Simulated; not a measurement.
## ZrS2 (model structure) sheet: optical absorption

A sheet has no bulk dielectric constant, so the results for ZrS2 (model structure) are given per area. The structure is a model built here, which may or may not match a known phase.

Method: DFT, PBE, plane-wave PAW, default files, scalar-relativistic, independent-particle optical response without local fields.

Most raw output is cut from this account.

### 1. The starting structure

The cell holds 3 atoms: 1 Zr and 2 S. Its edges and angles: a = 3.536 Å, b = 3.536 Å, c = 29.703 Å, α = 90.0°, β = 90.0°, γ = 120.0°. All Ti replaced by Zr in a single layer of TiS2. Vacuum lies along c. The height across the vacuum is the one that the program set for its solve, not the one typed.

### 2. Relaxation

The structure was built or cut out here, so it is relaxed before any spectrum is computed.

This step: DFT, PBE, plane-wave PAW, default files, scalar-relativistic, relaxation.

Contents of input.yaml:

```yaml
crystal:
  lattice:
    - [3.53649189, 0.0, 0.0]
    - [-1.76824595, 3.06269182, 0.0]
    - [0.0, 0.0, 18.8475]
  atoms:
    - { symbol: Zr, position: [0.0, 0.0, 0.5] }
    - { symbol: S, position: [0.33333333, 0.66666667, 0.42170327] }
    - { symbol: S, position: [0.66666667, 0.33333333, 0.57829673] }
  periodic: [true, true, false]
kpoints:
  mp_grid: { grid: [9, 9, 1] }
scf:
  occupations: { method: fermi_dirac, width: 0.05 }
hamiltonian:
  xc: pbe
  pseudopotentials: { kind: paw }
output:
  forces: true
  stress: true
relax:
  f_tol: 0.02
  max_steps: 50
  cell: {}
```

On the command line:

```console
$ dft run input.yaml --threads 4 --pin off --max-ram 8192MiB --backend cpu --events-out ev --progress --plain --runs-dir out
```

Elapsed: 3.7 s, on 4 threads of Intel Xeon 6975P-C (Granite Rapids), shared host; peak memory 0.64 GiB.

With the open boundary the program solves in a cell lengthened to 29.7 Å along the normal; volumes below are of that cell.

Step by step:

```
step  energy less that of the first step (eV)  largest force component (eV/Å)  volume (Å³)
   1                                   0.0000                          0.5146       321.72
   2                                  -0.1348                          0.1668       349.31
   3                                  -0.1358                          0.1086       351.16
   4                                  -0.1373                          0.0010       349.48
  5*                                  -0.1382                          0.0016       349.48
```

Relaxation steps marked * repeat the geometry before them on a plane-wave basis chosen anew for their cell, so energy and pressure can jump there.

The run keeps the 12 symmetry operations that it works with, so distortions that break them were not tested.

```
cell as run  before  after  change
      a (Å)   3.536  3.686  +4.2 %
      b (Å)   3.536  3.686  +4.2 %
```

The atoms that moved most (Å, along periodic axes as changes of fractional coordinates times the final cell, across vacuum about the mean position):

```
atom     dx     dy      dz  length
  S3  0.000  0.000  -0.028   0.028
  S2  0.000  0.000   0.028   0.028
```

The relaxed structure:

```cif
data_structure
_symmetry_space_group_name_H-M 'P 1'
_symmetry_Int_Tables_number 1
_cell_length_a 3.6859
_cell_length_b 3.6859
_cell_length_c 29.7028
_cell_angle_alpha 90.000
_cell_angle_beta 90.000
_cell_angle_gamma 120.000
_cell_volume 349.48
loop_
_atom_site_label
_atom_site_type_symbol
_atom_site_fract_x
_atom_site_fract_y
_atom_site_fract_z
_atom_site_occupancy
Zr1 Zr 0.00000 0.00000 0.31727 1
S2 S 0.33333 0.66667 0.26852 1
S3 S 0.66667 0.33333 0.36601 1
```

The relaxation ends with a largest force component of 0.0016 eV/Å.

### 3. Ground state and bands

The self-consistent density comes first; it also tells whether there is a gap, which decides the occupations and the need for a Drude term.

This step: DFT, PBE, plane-wave PAW, default files, scalar-relativistic, ground state.

The cell differs from the one that the last finished run ended in (c 29.703 → 17.900 Å).

Contents of input.yaml:

```yaml
crystal:
  lattice:
    - [3.6859212723, 3.0e-09, 0.0]
    - [-1.8429606388, 3.1921014567, 0.0]
    - [0.0, 0.0, 17.9]
  atoms:
    - { symbol: Zr, position: [0.0, 0.0, 0.5] }
    - { symbol: S, position: [0.3333333333, 0.6666666667, 0.4191141552] }
    - { symbol: S, position: [0.6666666667, 0.3333333333, 0.5808858448] }
kpoints:
  mp_grid: { grid: [8, 8, 1] }
  band_path:
    path:
      - [0.0, 0.0, 0.0]
      - [0.5, 0.0, 0.0]
      - [0.33333333, 0.33333333, 0.0]
      - [0.0, 0.0, 0.0]
    npoints: 20
scf:
  occupations: { method: fermi_dirac, width: 0.05 }
  n_extra_bands: 7
hamiltonian:
  xc: pbe
  pseudopotentials: { kind: paw }
output:
  forces: true
  stress: true
  populations: true
  write_bands: true
  write_density: true
  write_potential: true
  elf: true
  volumetric_format: npy
```

Elapsed: 1.5 s, on 4 threads; peak memory 0.51 GiB; 4.3 s of CPU time.

Numbers from this step:

| Item | Value |
| --- | --- |
| free energy | -5992.6440 eV |
| Fermi energy | -1.554 eV |
| gap by band count | 1.202 eV |
| electrons | 24 |
| symmetry operations | 12 |
| gap on the path | 1.202 eV |
| least direct gap on the path | 1.691 eV |

There is a gap, 1.20 eV on the path, so no carriers' term is needed.

The electronic bands at the labelled points (eV, zero at the Fermi level; v1 is the highest filled band, c1 the lowest empty one):

```
  point     v4     v3     v2     v1    c1    c2    c3    c4
      Γ  -3.18  -1.37  -0.58  -0.58  1.11  1.11  2.05  4.64
halfway  -2.93  -2.77  -1.42  -0.99  0.96  2.25  2.66  3.98
      M  -2.95  -2.75  -1.69  -1.51  0.62  2.78  3.06  4.99
halfway  -2.73  -2.64  -2.32  -1.76  1.28  2.72  2.78  4.48
      K  -3.62  -2.34  -2.34  -2.09  1.80  2.58  2.58  4.71
halfway  -3.19  -2.50  -2.07  -1.03  1.54  1.81  2.92  4.00
      Γ  -3.18  -1.37  -0.58  -0.58  1.11  1.11  2.05  4.64
```

ELF in the ca plane at fractional y = 0.000, with atoms of Zr within 0.2 Å of it. It is the smooth field of the valence electrons, not physical close to the nuclei.

Ten even steps from '0' (0.00) to '9' (0.79), each cell a mean:
```
00000000000000000001886940000000000000000000
00000000000000001332489623321000000000000000
00000000000000125786322247864100000000000000
00000000000000257999622489986310000000000000
00000000000000258999732599997410000000000000
00000000000000146898521379985200000000000000
00000000000000013564245335642000000000000000
00000000000000000111699931210000000000000000
00000000000000000002962950000000000000000000
```
Atoms in or near the plane, at fractional coordinates: Zr at (0.50, 0.00).

Electrostatic potential energy in the ca plane at fractional y = 0.000, with atoms of Zr within 0.2 Å of it. With pseudopotentials it is smooth inside the atoms' cores, unlike the true potential.

Values in eV, 5 rows by 16 columns, each cell a mean:
```
  4   4   4   4   4   4   1 -23 -28  -1   4   4   4   4   4   4
  4   4   4   4   4   4   1  -5  -7   0   4   4   4   4   4   4
  4   4   4   4   4   4  -1  -1  -1  -1   3   4   4   4   4   4
  4   4   4   4   4   4   1 -10 -12   0   4   4   4   4   4   4
  4   4   4   4   4   4   0 -26 -30  -2   4   4   4   4   4   4
```
Atoms in or near the plane, at fractional coordinates: Zr at (0.50, 0.00).

### 4. Spectrum

The spectrum is a sum over vertical transitions between filled and empty bands at the fixed density, so many empty bands are needed.

This step: DFT, PBE, plane-wave PAW, default files, scalar-relativistic, independent-particle optical response without local fields.

input.yaml, the sections that differ from step 3:

```yaml
kpoints:
  mp_grid: { grid: [8, 8, 1] }
scf:
  occupations: { method: fixed }
output:
  optics:
    e_range: [0, 10]
    de: 0.05
    sigma: 0.05
    nscf_kmesh: { grid: [15, 15, 1] }
    bands: { spectra_wanted_up_to: 10 }
# crystal, hamiltonian: as in step 3
```

Elapsed: 7 s, on 4 threads; peak memory 0.84 GiB.

This step gave:

| Quantity | Value |
| --- | --- |
| static polarisability along x | 4.936 Å |
| onset (0.5 % absorbance, or the direct gap if higher) | 1.691 eV |
| strongest absorbance peak | 2.368 eV |
| peak absorbance | 20.07 % |
| least direct gap on the mesh | 1.691 eV |
| bands summed | 33 |
| spectra valid up to | 13.68 eV |
| program's estimate of the k-sum error in Im epsilon | 0.1 % |
| electrons in the f-sum | 18.47 |

The absorbance of the free sheet, E ∥ x or y has structure finer than the step of the table below, so its rows give means over 0.25 eV, whole bins alone (the curve runs from 0 to 10 eV). Peaks (eV: height): 2.350: 19.9, 4.150: 10.3, 5.050: 16.2, 5.700: 18.4, 6.250: 16.2, 7.550: 8.69, 9.050: 13.7.

Absorbance of the free sheet, E ∥ x or y against photon energy; means over each step:

photon energy (eV), absorbance of the free sheet, E ∥ x or y (%) and a bar:
```
     1.25        0.0 
     1.50        0.0 
     1.75        2.7 #####
     2.00        5.5 #########
     2.25       15.1 ##########################
     2.50       13.3 #######################
     2.75        7.3 #############
     3.00        4.7 ########
     3.25        3.2 #####
     3.50        2.5 ####
     3.75        3.2 #####
     4.00        6.3 ###########
     4.25        8.2 ##############
     4.50        8.1 ##############
     4.75        8.4 ##############
     5.00       15.0 ##########################
     5.25       15.1 ##########################
     5.50       17.6 ##############################
     5.75       16.3 ############################
     6.00       14.5 #########################
     6.25       15.5 ##########################
     6.50       12.7 ######################
     6.75        8.2 ##############
     7.00        7.2 ############
     7.25        5.7 ##########
     7.50        7.3 ############
     7.75        5.8 ##########
     8.00        5.3 #########
     8.25        7.4 #############
     8.50        6.2 ###########
     8.75        7.8 #############
     9.00       11.7 ####################
     9.25        8.6 ###############
     9.50        9.0 ###############
     9.75        8.3 ##############
```

Im polarisability per area, E ∥ x or y against photon energy; read off at these points:

```
photon energy (eV)  Im polarisability per area, E ∥ x or y (Å)
             1.500                                           0
             1.750                                        3.26
             2.000                                        4.21
             2.250                                        12.3
             2.350                                        16.8
             2.500                                        8.87
             2.750                                        4.50
             3.000                                        2.54
             3.250                                        1.56
             3.500                                        1.11
             3.750                                        1.36
             4.000                                        2.29
             4.100                                        4.38
             4.250                                        3.13
             4.500                                        2.78
             4.750                                        1.93
             5.000                                        5.65
             5.250                                        5.22
             5.500                                        5.93
             5.600                                        6.36
             5.750                                        5.37
             6.000                                        4.25
             6.250                                        4.92
             6.500                                        3.68
             6.750                                        1.99
             7.000                                        1.74
             7.250                                        1.35
             7.500                                        1.95
             7.750                                        1.18
             8.000                                        1.00
             8.250                                        1.54
             8.500                                        1.16
             8.750                                        1.49
             9.000                                        2.67
             9.050                                        2.78
             9.250                                        1.70
             9.500                                        1.72
             9.750                                        1.45
            10.000                                        1.51
```

Table of Re polarisability per area, E ∥ x or y by photon energy:

photon energy (eV), Re polarisability per area, E ∥ x or y (Å) and a bar from the least value:
```
     0.00        4.9 ###################
     0.25        5.0 ###################
     0.50        5.1 ###################
     0.75        5.3 ####################
     1.00        5.6 #####################
     1.25        6.2 ######################
     1.50        7.4 #########################
     1.75        9.6 #############################
     2.00        9.8 ##############################
     2.25        8.8 ############################
     2.50       -3.4 
     2.75       -1.9 ####
     3.00       -0.7 ######
     3.25        0.4 #########
     3.50        1.5 ###########
     3.75        2.7 ##############
     4.00        3.9 #################
     4.25        2.3 #############
     4.50        2.5 #############
     4.75        3.8 ################
     5.00        3.1 ###############
     5.25        2.1 ############
     5.50        0.7 #########
     5.75       -1.7 ####
     6.00       -0.7 ######
     6.25       -1.9 ####
     6.50       -2.7 ##
     6.75       -2.4 ##
     7.00       -1.5 ####
     7.25       -1.3 #####
     7.50       -0.6 ######
     7.75       -1.0 ######
     8.00       -0.5 #######
     8.25       -0.3 #######
     8.50       -0.4 #######
     8.75        0.5 #########
     9.00       -0.1 ########
     9.25       -0.7 ######
     9.50       -0.7 ######
     9.75       -0.7 ######
    10.00       -0.5 #######
```

### 5. Static response with local fields

Perturbation theory gives the static response with local fields and the functional's kernel, and it needs no empty bands.

This step: DFT, PBE, plane-wave PAW, default files, scalar-relativistic, static field response by perturbation theory with local fields.

input.yaml, the sections that differ from step 4:

```yaml
crystal:
  lattice:
    - [3.6859212723, 3.0e-09, 0.0]
    - [-1.8429606388, 3.1921014567, 0.0]
    - [0.0, 0.0, 17.9]
  atoms:
    - { symbol: Zr, position: [0.0, 0.0, 0.5] }
    - { symbol: S, position: [0.3333333333, 0.6666666667, 0.4191141552] }
    - { symbol: S, position: [0.6666666667, 0.3333333333, 0.5808858448] }
  periodic: [true, true, false]
dielectric: {}
# kpoints, scf, hamiltonian: as in step 4
# output: removed
```

It took 20 s on 4 threads; peak memory 1.1 GiB; 68 s of CPU time.

Numbers from this step:

* static polarisability along x: 4.611 Å

Polarisability per area with local fields (Å):

```
4.61 0.00 0.00
0.00 4.61 0.00
0.00 0.00 0.37
```

Diagonal elements. Born, by row:

```
atom  Z*xx (e)  Z*yy (e)  Z*zz (e)
 Zr1     6.965     6.965     0.411
  S2    -3.482    -3.482    -0.205
  S3    -3.482    -3.482    -0.205
```

The principal values of the polarisability per area with local fields are 0.37, 4.61 and 4.61 Å.

### 6. Results

```json
{
  "gap on the path": "1.20 eV",
  "least direct gap on the path": "1.69 eV",
  "static polarisability along x": "4.94 Å",
  "onset (0.5 % absorbance, or the direct gap if higher)": "1.69 eV",
  "strongest absorbance peak": "2.37 eV",
  "peak absorbance": "20.1 %",
  "static polarisability along x (static response with local fields)": "4.61 Å"
}
```

In words: At this level (PBE, independent particles) the ZrS2 sheet has a static in-plane polarisability of 4.94 Å (4.61 Å with local fields) and absorbs 14.8 % of green light at normal incidence. The gap is indirect (1.20 eV), so absorption without phonons can begin only at the direct gap of 1.69 eV. In the base run the highest peak of the absorbance is 20.1 % of normally incident light, at 2.37 eV (E ∥ x, up to 10 eV). With local fields and the functional's kernel the static response is 4.61 against 4.94 for independent particles (-7 %). In the base spectrum excitons and phonon-assisted transitions are missing, and so are local fields; PBE gaps are as a rule too small, which pulls the onset down and the polarisability up. In the base run ε includes the program's bounded estimate of what the bands above those summed add. In the base run the cell is 17.9 Å high, and the in-plane polarisability is (ε − 1) times that height over 4π; a run in another cell uses its own height.

[Logs are printed without paths, hosts, clocks, repeated set-up lines and the standing remarks that a program may print on its own settings, such as how far it seeks lower states.]

[Hosts, paths, dates, database ids (printed as entryN), source tags and the programs' standing remarks are cut or masked in the printed files.]
